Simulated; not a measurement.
## MnPd: parallel and opposed starts

Aim: find out whether MnPd carries moments, and which collinear order costs least.

Method: PBEsol; plane-wave spin-polarised DFT, collinear, PAW, self-consistent single point; PAW set soft_1.

## (1) The structure

It takes space group P4/mmm (No. 123, tetragonal). Conventional cell: a = 2.877 Å, b = 2.877 Å, c = 3.585 Å, α = 90.00°, β = 90.00°, γ = 90.00°. Nearest to Mn lie 8 Pd at 2.71 Å and 4 Mn at 2.88 Å. Nearest to Pd lie 8 Mn at 2.71 Å and 4 Pd at 2.88 Å. Farther neighbours are not listed.

## (2) Order 1, typed as ferro +

The first start has every moment pointing the same way.

input.yaml

```yaml
crystal:
  lattice:
    - [2.877, 0.0, 0.0]
    - [0.0, 2.877, 0.0]
    - [0.0, 0.0, 3.585]
  atoms:
    - { symbol: Mn, position: [0.0, 0.0, 0.0], spin: 3.5 }
    - { symbol: Pd, position: [0.5, 0.5, 0.5] }
magnetization:
  spin_polarized: true
kpoints:
  mp_grid: { grid: [14, 14, 12] }
hamiltonian:
  xc: pbesol
  pseudopotentials: { kind: paw, paw: { folder: soft_1 }, xc_functional: pbe }
scf:
  occupations: { method: fermi_dirac, width: 0.1 }
  lower_state_search: "off"
checkpoint:
  write: ground.run
  compress: false
  write_wavefunctions: false
  write_every: 100000
```

Run with:

```console
> dft run input.yaml --threads 4 --pin off --max-ram 8192MiB --backend cpu --events-out ev --progress --plain --runs-dir out
```

Numbers of over 12 decimals in the logs are rounded to 6 here.

Log:

```text
Engine: dft, aarch64-unknown-linux-gnu
Pseudopotentials: kind: paw
Pseudopotential: Mn, paw, valence charge 15, recommended cutoff 420 eV (normal), soft_1/Mn.paw
Pseudopotential: Pd, paw, valence charge 18, recommended cutoff 420 eV (normal), soft_1/Pd.paw
Functional definition: PBEsol
  exchange = pbesol_x
  correlation = pbesol_c
Crystal: 2 atoms, lattice volume = 29.674 Å³
Basis set: ecut = 420 eV, 575 PW (Γ)
Bands: 23, of which v1, the nominal top of the filled ones, is band 17 counted from 1 (16 counted from 0)
Symmetry: 16 space group operations
Space group: P4/mmm (ITA 123), of the structure as read, at distance tolerance 3.1e-5 Å
Magnetic group: BNS 123.339 (UNI 999), of the structure as read, at distance tolerance 3.1e-5 Å
k-points: 252 of 2352
Non-local potential: Mn, projectors of the file, l = 0: 3, l = 1: 2, l = 2: 3, l = 3: 1
Non-local potential: Pd, projectors of the file, l = 0: 2, l = 1: 2, l = 2: 2, l = 3: 1
PAW form: soft (Blöchl's): semilocal exchange-correlation on the pseudo side does not see the compensation charge
PAW frozen core: Mn, regenerated for the run's functional, and the local potential with it (the file was generated under x = pbe(κ = 0.804, μ = 0.219515), c = pbe(β = 0.066725))
PAW frozen core: Pd, regenerated for the run's functional, and the local potential with it (the file was generated under x = pbe(κ = 0.804, μ = 0.219515), c = pbe(β = 0.066725))
PAW one-centre angular grid: Mn, 590 points (default); XC on 64 Gauss nodes
PAW one-centre angular grid: Pd, 590 points (default); XC on 64 Gauss nodes
Initial density: superposition of atomic densities (chi_scale 0.1, normalization cell)
Starting moments: Σ|m| = 3.5 μB on 1 of 2 sites
Initial wavefunctions: pseudopotential atomic-orbital guess
Functional: x = pbesol(κ = 0.804, μ = 0.123457), c = pbesol(β = 0.046)
SCF iter   1: F=—  HF=-10782.886750 eV  |F-HF|=—  |Δ(HF+E_count)|=         —  Δρ=3.54e-1 (↑2.01e-1 ↓3.54e-1)  dr2=1.25e2  dr2_m=3.41e0  M=1.579 μB ∫|m|=1.706 μB  β_m=0.30  ethr=3.10e-3  ⟨swp⟩=4.7  Hψ=43427  notcnv=0
preconditioner: auto → none  [metal: Δε(μ)=0.006 eV  Ē_g=8.382 eV  σ=0.100 eV  W_gap=0.02  n_scr=6 (ndim 8)  ℏωp=28.1 eV  f_vac=0.000  D(μ)=3.17/eV (n_scr^D=40)  sad-step TF]
SCF iter   2: F=—  HF=-10778.507622 eV  |F-HF|=—  |Δ(HF+E_count)|=    4.38e0  Δρ=1.92e-1 (↑1.92e-1 ↓1.08e-1)  dr2=2.33e1  dr2_m=5.47e-1  M=3.099 μB ∫|m|=3.127 μB  β_m=0.30  ethr=3.10e-3  ⟨swp⟩=3.1  Hψ=29607  notcnv=0  defer=64
SCF iter   3: F=—  HF=-10775.577458 eV  |F-HF|=—  |Δ(HF+E_count)|=    2.93e0  Δρ=6.25e-2 (↑4.46e-2 ↓6.25e-2)  dr2=1.23e0  dr2_m=4.76e-1  M=4.154 μB ∫|m|=4.176 μB  β_m=0.30  ethr=3.10e-3  ⟨swp⟩=3.0  Hψ=28259  notcnv=0  defer=131
SCF iter   4: F=—  HF=-10775.503790 eV  |F-HF|=—  |Δ(HF+E_count)|=   7.37e-2  Δρ=4.33e-2 (↑3.11e-2 ↓4.33e-2)  dr2=2.46e-1  dr2_m=3.15e-1  M=4.207 μB ∫|m|=4.238 μB  β_m=0.30  ethr=3.10e-3  ⟨swp⟩=2.1  Hψ=18099  notcnv=0  defer=87
SCF iter   5: F=—  HF=-10775.527367 eV  |F-HF|=—  |Δ(HF+E_count)|=   2.36e-2  Δρ=2.82e-2 (↑2.82e-2 ↓2.77e-2)  dr2=1.00e-2  dr2_m=2.08e-1  M=4.238 μB ∫|m|=4.278 μB  β_m=0.30  ethr=7.47e-4  ⟨swp⟩=2.8  Hψ=22044  notcnv=0  defer=85
Mixer restart at iter 5: flushing history
spin-set hold released at iteration 5 (the charge has settled, or the pull on large starting moments outlasts its swing): the magnetisation degrees of freedom join the quasi-Newton model from the next iteration; the mixer history was flushed
SCF iter   6: F=—  HF=-10775.551404 eV  |F-HF|=—  |Δ(HF+E_count)|=   2.40e-2  Δρ=2.35e-2 (↑2.07e-2 ↓2.35e-2)  dr2=1.73e-2  dr2_m=1.30e-1  M=4.275 μB ∫|m|=4.320 μB  β_m=0.65  ethr=3.04e-5  ⟨swp⟩=2.1  Hψ=18201  notcnv=0  defer=82
SCF iter   7: F=—  HF=-10775.802455 eV  |F-HF|=—  |Δ(HF+E_count)|=   2.51e-1  Δρ=4.18e-2 (↑3.22e-2 ↓4.18e-2)  dr2=2.09e0  dr2_m=1.95e-2  M=4.247 μB ∫|m|=4.317 μB  β_m=0.31  ethr=3.04e-5  ⟨swp⟩=2.7  Hψ=24623  notcnv=0  defer=83  recentre
SCF iter   8: F=—  HF=-10775.582356 eV  |F-HF|=—  |Δ(HF+E_count)|=   2.20e-1  Δρ=7.02e-3 (↑5.17e-3 ↓7.02e-3)  dr2=1.43e-3  dr2_m=1.01e-2  M=4.329 μB ∫|m|=4.392 μB  β_m=0.35  ethr=3.04e-5  ⟨swp⟩=2.1  Hψ=26961  notcnv=0  defer=84
SCF iter   9: F=—  HF=-10775.584880 eV  |F-HF|=—  |Δ(HF+E_count)|=   2.52e-3  Δρ=9.40e-4 (↑6.19e-4 ↓9.40e-4)  dr2=1.39e-4  dr2_m=1.13e-4  M=4.348 μB ∫|m|=4.419 μB  β_m=0.61  ethr=4.34e-6  ⟨swp⟩=2.0  Hψ=16111  notcnv=0  defer=84
SCF iter  10: F=—  HF=-10775.584955 eV  |F-HF|=—  |Δ(HF+E_count)|=   7.48e-5  Δρ=3.12e-4 (↑3.12e-4 ↓2.60e-4)  dr2=2.24e-5  dr2_m=1.26e-5  M=4.347 μB ∫|m|=4.419 μB  β_m=0.72  ethr=4.21e-7  ⟨swp⟩=2.3  Hψ=15100  notcnv=0  defer=84
SCF iter  11: F=—  HF=-10775.584968 eV  |F-HF|=—  |Δ(HF+E_count)|=   1.32e-5  Δρ=8.32e-5 (↑8.32e-5 ↓3.95e-5)  dr2=3.98e-6  dr2_m=3.71e-7  M=4.347 μB ∫|m|=4.419 μB  β_m=0.78  ethr=6.78e-8  ⟨swp⟩=2.3  Hψ=19963  notcnv=0  defer=84
SCF iter  12: F=—  HF=-10775.584968 eV  |F-HF|=—  |Δ(HF+E_count)|=   3.31e-7  Δρ=1.99e-5 (↑9.48e-6 ↓1.99e-5)  dr2=1.97e-7  dr2_m=2.56e-8  M=4.347 μB ∫|m|=4.419 μB  β_m=0.76  ethr=1.21e-8  ⟨swp⟩=1.1  Hψ=11569  notcnv=0  defer=84
SCF iter  13: F=-10775.584968 eV  HF=-10775.584968 eV  |F-HF|=8.55e-10  |Δ(HF+E_count)|=   2.08e-8  Δρ=3.04e-6 (↑2.34e-6 ↓3.04e-6)  dr2=1.77e-9  dr2_m=1.81e-9  M=4.347 μB ∫|m|=4.419 μB  ethr=3.03e-10  ⟨swp⟩=2.0  Hψ=21931  notcnv=0
SCF 1 converged in 13 iterations: F = -10775.584968 eV  dr2 = 1.77e-9
  greatest PAW one-centre occupation: 1.000 electrons in one spin orbital (limit 2), on the Mn atom at site 0 (counted from 0), in its partial waves of l = 0
SCF converged after 13 iterations
Magnetization: 4.3468 μB (18.6734 up, 14.3266 down)
Absolute magnetization: 4.4194 μB (∫|ρ↑−ρ↓|, with the PAW one-centre terms)
Spin contamination: 0.0862 ħ² per cell (⟨S²⟩ above its minimum at these occupations)
Per-site moments (μB) at R_I (Å): [(3.864292, 1.118447), (0.358939, 1.118447)]
Free energy (F): -10775.584968 eV
Harris-Foulkes:  -10775.584968 eV  (|F-HF|=8.55e-10)
Internal energy: -10775.552875 eV  (E = F + TS)
E sigma→0 (E₀):  -10775.568921 eV
Entropy (-TS):   -0.032093 eV (-16.046 meV/atom)
Fermi energy:    17.137430 eV
--- Per-component energies (eV) ---
  E_band       = -399.245608
  E_kinetic    = 762.265403
  E_local      = -4005.351637  (includes V_loc(G=0)·N_el)
  E_nonlocal   = 835.187795
  E_hartree    = 1548.899154
  E_xc         = -244.861011
  E_vxc        = -312.279223  (∫ρ·V_xc dr)
  E_paw        = -5044.276748  (= ΣΔE_a)
  E_vpaw       = -776.867260  (= ΣTr[D̂ρ^β])
  E_aug_tail   = 0.000316  (compensation charges beyond the density's cutoff)
  E_ewald      = -4627.888324
  E_core_change = 0.472176  (= ΣΔE_core)
  E_smearing   = -0.032093  (= −TS)
  E_closure    = -0.000000  (closes the sum)
  Σ components = -10775.584968   (vs F -10775.584968, Δ=0.00e0)
```

Wall time 5.7 s (4 threads of Arm Neoverse V1, shared host); peak memory 0.52 GiB; 21 s of CPU time.

Reading the cycles: dr2 is the Hartree energy of the density residual (eV), the measure of convergence; HF is the Harris–Foulkes estimate of the energy, which meets the free energy F at convergence.

Site moment by atom:

```tsv
atom	site moment (μB)
Mn1	3.86
Pd2	0.36
```

The run ends ferromagnetic, with moments up to 3.86 μB.

## (3) Start 2: antiferro q=(1/2,1/2,1/2) +−

Wavevectors q are in fractions of the reciprocal vectors of the first cell as typed.

Now an order with opposed moments, at the same cutoff and smearing.

This order needs a doubled cell of 4 atoms.

input.yaml, the sections that differ from step 2:

```yaml
crystal:
  lattice:
    - [5.754, 0.0, 0.0]
    - [2.877, 2.877, 0.0]
    - [2.877, 0.0, 3.585]
  atoms:
    - { symbol: Mn, position: [0.0, 0.0, 0.0], spin: 3.5 }
    - { symbol: Mn, position: [0.5, 0.0, 0.0], spin: -3.5 }
    - { symbol: Pd, position: [0.75, 0.5, 0.5] }
    - { symbol: Pd, position: [0.25, 0.5, 0.5] }
kpoints:
  mp_grid: { grid: [13, 13, 13] }
# magnetization, hamiltonian, scf, checkpoint: as in step 2
```

Log:

```text
[...]
Crystal: 4 atoms, lattice volume = 59.347 Å³
Basis set: ecut = 420 eV, 1175 PW (Γ)
Bands: 44, of which v1, the nominal top of the filled ones, is band 33 counted from 1 (32 counted from 0)
Symmetry: 16 space group operations
[...]
k-points: 196 of 2197
[...]
Starting moments: Σ|m| = 7 μB on 2 of 4 sites
Starting magnetic order: antiferromagnet; a translation exchanges its spin sublattices: spin-degenerate at every k-point
[...]
SCF iter   1: F=—  HF=-21565.605586 eV  |F-HF|=—  |Δ(HF+E_count)|=         —  Δρ=2.86e-1 (↑2.86e-1 ↓2.86e-1)  dr2=2.48e2  dr2_m=6.51e0  M=0.000 μB ∫|m|=3.358 μB  β_m=0.30  ethr=3.10e-3  ⟨swp⟩=4.8  Hψ=26925  notcnv=0  defer=116
[...]
spin=Collinear: Kerker preconditioning applied to the charge; magnetization (m = ρ↑ − ρ↓) channel mixes plain (no charge-response kernel on spin).
SCF iter   2: F=—  HF=-21557.669407 eV  |F-HF|=—  |Δ(HF+E_count)|=    7.94e0  Δρ=1.54e-1 (↑1.54e-1 ↓1.54e-1)  dr2=4.49e1  dr2_m=9.66e-1  M=0.000 μB ∫|m|=6.114 μB  β_m=0.30  ethr=3.10e-3  ⟨swp⟩=4.0  Hψ=21966  notcnv=0  defer=235
[...]
SCF iter  12: F=-21551.524832 eV  HF=-21551.524832 eV  |F-HF|=1.20e-8  |Δ(HF+E_count)|=   4.16e-8  Δρ=3.69e-6 (↑3.69e-6 ↓3.69e-6)  dr2=1.96e-8  dr2_m=3.09e-9  M=0.000 μB ∫|m|=8.034 μB  ethr=1.52e-10  ⟨swp⟩=2.0  Hψ=15496  notcnv=0
SCF 1 converged in 12 iterations: F = -21551.524832 eV  dr2 = 1.96e-8
[...]
SCF converged after 12 iterations
Magnetization: 0.0000 μB (33.0000 up, 33.0000 down)
Absolute magnetization: 8.0643 μB (∫|ρ↑−ρ↓|, with the PAW one-centre terms)
[...]
Per-site moments (μB) at R_I (Å): [(3.795297, 1.118447), (-3.795297, 1.118447), (3.548048589314154e-18, 1.118447), (-3.548048589314239e-18, 1.118447)]
Free energy (F): -21551.524832 eV
[...]
Internal energy: -21551.468899 eV  (E = F + TS)
E sigma→0 (E₀):  -21551.496865 eV
Entropy (-TS):   -0.055933 eV (-13.983 meV/atom)
Fermi energy:    17.081820 eV
[...]
```

Run time: 7.4 s. Hardware: 4 threads; peak memory 0.84 GiB.

Site moment by atom:

```tsv
atom	site moment (μB)
Mn1	3.80
Mn2	-3.80
Pd3	0.00
Pd4	0.00
```

The run ends antiferromagnetic, with moments up to 3.80 μB, 88.7 meV an atom below the first run in free energy.

## (4) Run 3 (antiferro q=(1/2,1/2,0) +−)

The density is converged from the given moments; the state reached depends on that start.

The cell is doubled to 4 atoms to hold this order.

This run holds the same structure in another cell (c 4.597 → 3.585 Å, α 63.7 → 90.0°, β 51.3 → 90.0°).

input.yaml, the sections that differ from step 3:

```yaml
crystal:
  lattice:
    - [5.754, 0.0, 0.0]
    - [2.877, 2.877, 0.0]
    - [0.0, 0.0, 3.585]
  atoms:
    - { symbol: Mn, position: [0.0, 0.0, 0.0], spin: 3.5 }
    - { symbol: Mn, position: [0.5, 0.0, 0.0], spin: -3.5 }
    - { symbol: Pd, position: [0.0, 0.5, 0.5] }
    - { symbol: Pd, position: [0.5, 0.5, 0.5] }
kpoints:
  mp_grid: { grid: [7, 14, 12] }
# magnetization, hamiltonian, scf, checkpoint: as in step 3
```

Log:

```text
[...]
Crystal: 4 atoms, lattice volume = 59.347 Å³
Basis set: ecut = 420 eV, 1163 PW (Γ)
Bands: 44, of which v1, the nominal top of the filled ones, is band 33 counted from 1 (32 counted from 0)
Symmetry: 16 space group operations
[...]
k-points: 140 of 1176
[...]
Starting moments: Σ|m| = 7 μB on 2 of 4 sites
[...]
Absolute magnetization: 8.1475 μB (∫|ρ↑−ρ↓|, with the PAW one-centre terms)
[...]
Per-site moments (μB) at R_I (Å): [(3.810924, 1.118447), (-3.810924, 1.118447), (5.083140758473992e-16, 1.118447), (-3.846569380942506e-16, 1.118447)]
Free energy (F): -21551.716156 eV
[...]
Internal energy: -21551.683149 eV  (E = F + TS)
E sigma→0 (E₀):  -21551.699652 eV
Entropy (-TS):   -0.033006 eV (-8.252 meV/atom)
Fermi energy:    17.512558 eV
[...]
[key lines of the parts left out:]
SCF converged after 12 iterations
Magnetization: 0.0000 μB (33.0000 up, 33.0000 down)
```

It took 6.4 s on 4 threads; peak memory 0.7 GiB.

Site moment by atom:

```tsv
atom	site moment (μB)
Mn1	3.81
Mn2	-3.81
Pd3	0.00
Pd4	0.00
```

The run ends antiferromagnetic, with moments up to 3.81 μB, 137 meV an atom below the first run in free energy.

## (5) Run 4 (antiferro q=(0,1/2,1/2) +−)

A self-consistent run from these starting moments shows which magnetic state they lead to.

This order needs a doubled cell of 4 atoms.

This run holds the same structure in another cell (a 5.754 → 2.877 Å, b 4.069 → 5.754 Å, c 3.585 → 4.597 Å, α 90.0 → 51.3°, γ 45.0 → 90.0°).

input.yaml, the sections that differ from step 4:

```yaml
crystal:
  lattice:
    - [2.877, 0.0, 0.0]
    - [0.0, 5.754, 0.0]
    - [0.0, 2.877, 3.585]
  atoms:
    - { symbol: Mn, position: [0.0, 0.0, 0.0], spin: 3.5 }
    - { symbol: Mn, position: [0.0, 0.5, 0.0], spin: -3.5 }
    - { symbol: Pd, position: [0.5, 0.0, 0.5] }
    - { symbol: Pd, position: [0.5, 0.5, 0.5] }
kpoints:
  mp_grid: { grid: [13, 11, 11] }
# magnetization, hamiltonian, scf, checkpoint: as in step 4
```

Log:

```text
[...]
Crystal: 4 atoms, lattice volume = 59.347 Å³
Basis set: ecut = 420 eV, 1155 PW (Γ)
Bands: 44, of which v1, the nominal top of the filled ones, is band 33 counted from 1 (32 counted from 0)
Symmetry: 8 space group operations
[...]
k-points: 252 of 1573
[...]
Starting moments: Σ|m| = 7 μB on 2 of 4 sites
[...]
Absolute magnetization: 8.2072 μB (∫|ρ↑−ρ↓|, with the PAW one-centre terms)
[...]
Per-site moments (μB) at R_I (Å): [(3.825960, 1.118447), (-3.825960, 1.118447), (3.908373402953258e-16, 1.118447), (-3.396927093237928e-16, 1.118447)]
Free energy (F): -21551.215267 eV
[...]
Internal energy: -21551.124404 eV  (E = F + TS)
E sigma→0 (E₀):  -21551.169835 eV
Entropy (-TS):   -0.090863 eV (-22.716 meV/atom)
Fermi energy:    17.258739 eV
[...]
[key lines of the parts left out:]
SCF converged after 12 iterations
Magnetization: 0.0000 μB (33.0000 up, 33.0000 down)
```

It took 11 s on 4 threads; peak memory 0.95 GiB; 42 s of CPU time.

The run ends antiferromagnetic, with moments up to 3.83 μB, 11.3 meV an atom below the first run in free energy.

## (6) Start 5: antiferro q=(0,1/2,0) +−

This order needs a doubled cell of 4 atoms.

This run holds the same structure in another cell (c 4.597 → 3.585 Å, α 51.3 → 90.0°).

input.yaml, the sections that differ from step 5:

```yaml
crystal:
  lattice:
    - [2.877, 0.0, 0.0]
    - [0.0, 5.754, 0.0]
    - [0.0, 0.0, 3.585]
  atoms:
    - { symbol: Mn, position: [0.0, 0.0, 0.0], spin: 3.5 }
    - { symbol: Mn, position: [0.0, 0.5, 0.0], spin: -3.5 }
    - { symbol: Pd, position: [0.5, 0.25, 0.5] }
    - { symbol: Pd, position: [0.5, 0.75, 0.5] }
kpoints:
  mp_grid: { grid: [14, 7, 12] }
# magnetization, hamiltonian, scf, checkpoint: as in step 5
```

Log:

```text
[...]
Crystal: 4 atoms, lattice volume = 59.347 Å³
Basis set: ecut = 420 eV, 1157 PW (Γ)
Bands: 44, of which v1, the nominal top of the filled ones, is band 33 counted from 1 (32 counted from 0)
Symmetry: 8 space group operations
[...]
k-points: 224 of 1176
[...]
Starting moments: Σ|m| = 7 μB on 2 of 4 sites
[...]
Absolute magnetization: 8.1818 μB (∫|ρ↑−ρ↓|, with the PAW one-centre terms)
[...]
Per-site moments (μB) at R_I (Å): [(3.815142, 1.118447), (-3.815142, 1.118447), (3.6823904353497093e-17, 1.118447), (-2.6219198397073378e-17, 1.118447)]
Free energy (F): -21551.421708 eV
[...]
Internal energy: -21551.363553 eV  (E = F + TS)
E sigma→0 (E₀):  -21551.392631 eV
Entropy (-TS):   -0.058155 eV (-14.539 meV/atom)
Fermi energy:    17.088648 eV
[...]
[key lines of the parts left out:]
SCF converged after 13 iterations
Magnetization: 0.0000 μB (33.0000 up, 33.0000 down)
```

The job ended after 11 s (4 threads; peak memory 0.89 GiB; 44 s of CPU time).

The run ends antiferromagnetic, with moments up to 3.82 μB, 62.9 meV an atom below the first run in free energy.

## (7) Ranking

Lowest of the starts tried; no proof of the ground state. Ranking, by row:

```tsv
typed order	final state	order kept	energy over the lowest (meV an atom)	energy (meV a magnetic atom)	largest moment (μB)	net moment (μB a cell)	atoms
antiferro q=(1/2,1/2,0) +-	antiferromagnetic	yes	0	0	3.811	0	4
antiferro q=(1/2,1/2,1/2) +-	antiferromagnetic	yes	47.83	95.66	3.795	0	4
antiferro q=(0,1/2,0) +-	antiferromagnetic	yes	73.61	147.2	3.815	0	4
antiferro q=(0,1/2,1/2) +-	antiferromagnetic	yes	125.2	250.4	3.826	0	4
ferro +	ferromagnetic	yes	136.6	273.1	3.864	4.347	2
```

## (8) Against a Heisenberg model

Couplings from a run on the lowest state (constrained moments), the nearest shells, then any above a tenth of the largest J:

```tsv
pair	distance (Å)	mean J (meV)	range within the shell (meV)
Mn–Mn	2.88	-23.2	0
Mn–Mn	3.58	12.3	0
Mn–Mn	4.07	3.47	0
Mn–Mn	4.60	-2.79	0
Mn–Mn	5.42	-2.64	0
Mn–Mn	5.75	2.74	0
Mn–Mn	6.43	0.0721	0
Mn–Mn	6.78	0.705	0
```

With E = −Σ J e·e over ordered pairs, summed pair by pair out to 11.13 Å, the orders cost (meV a magnetic atom):

```tsv
typed order	self-consistent	from the couplings
antiferro q=(1/2,1/2,0) +-	0.0	0.0
antiferro q=(1/2,1/2,1/2) +-	95.7	70.1
antiferro q=(0,1/2,0) +-	147.2	111.5
antiferro q=(0,1/2,1/2) +-	250.4	208.6
ferro +	273.1	239.8
```

## (9) Outcome

* lowest state found: antiferromagnetic (typed antiferro q=(1/2,1/2,0) +−)
* largest site moment in that state: 3.81 μB
* net moment a cell in that state: 0 μB
* next state: antiferromagnetic, 95.7 meV a magnetic atom higher

In words: Of the runs that finished, the antiferromagnetic state from the start «antiferro q=(1/2,1/2,0) +−» lies lowest, with moments up to 3.81 μB, 96 meV a magnetic atom below the next, another antiferromagnetic state. The moments on Mn change by no more than 2 % between the orders, so they keep their size. The couplings rank the orders as the self-consistent runs do; the largest miss is 41.8 meV, on an order at 250 meV.

What this leaves open: The k meshes of the cells are not all equivalent, which blurs small differences. Only free energies at a smearing of 0.1 eV are compared; with states at the Fermi level the differences shift at zero width. Only 5 distinct collinear end states were compared; further patterns, canted and longer-period orders are not in the ranking. The cell is a database entry; whether it is the phase that this substance takes at low temperature was not checked, so the results belong to this structure alone. The program's own search for lower states was off in the run that this rests on.

[Logs and program files are shortened in this print: banners, set-up blocks, solver, clock and traceback lines can be left out without a mark of their own.]

[Logs are printed without paths, hosts, clocks, repeated set-up lines and the standing remarks that a program may print on its own settings, such as how far it seeks lower states.]

[Hosts, paths, dates, database ids (printed as entryN), source tags and the programs' standing remarks are cut or masked in the printed files.]

[Where a cell is said to come from a database of computed structures, the database is the Materials Project.]
